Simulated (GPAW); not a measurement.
Reflectivity of TiB (F-43m) at normal incidence (GPAW, PBE, RPA, without spin-orbit coupling, line width 0.1 eV (Lorentzian), carrier damping 0.2 eV):

| E (eV) | R (%) |
| --- | --- |
| 1.00 | 76.8 |
| 1.25 | 73.2 |
| 1.50 | 68.5 |
| 1.75 | 63.1 |
| 2.00 | 59.1 |
| 2.25 | 50.6 |
| 2.50 | 43.4 |
| 2.75 | 41.9 |
| 3.00 | 41.8 |
| 3.25 | 44.9 |
| 3.50 | 43.4 |
| 3.75 | 39.9 |
| 4.00 | 38.5 |
| 4.25 | 35.4 |
| 4.50 | 35.2 |
| 4.75 | 36.5 |
| 5.00 | 41.7 |

**Question.** What colour would a polished face show in daylight?

**Answer.** Faintly orange: CIE x = 0.342, y = 0.346, luminous reflectivity 51 % under D65, from the mean over the axes.

Wall times in the study that this comes from, which may hold more runs than are used here (GPAW, PBE, TiB, 2 atoms, cutoff 400 eV), all on 1 thread of Arm Neoverse V2, shared host:

| run | k-mesh | local-field cutoff | wall time |
| --- | --- | --- | --- |
| SCF | 9×9×9 | – | 4.2 s |
| states at fixed density | 24×24×24 | – | 45 s |
| dielectric function | 24×24×24 | 50 eV | 11 s |
| states at fixed density | 16×16×16 | – | 17 s |

Each time is that of one step. Some steps read the files of earlier runs, which need not all be listed here.
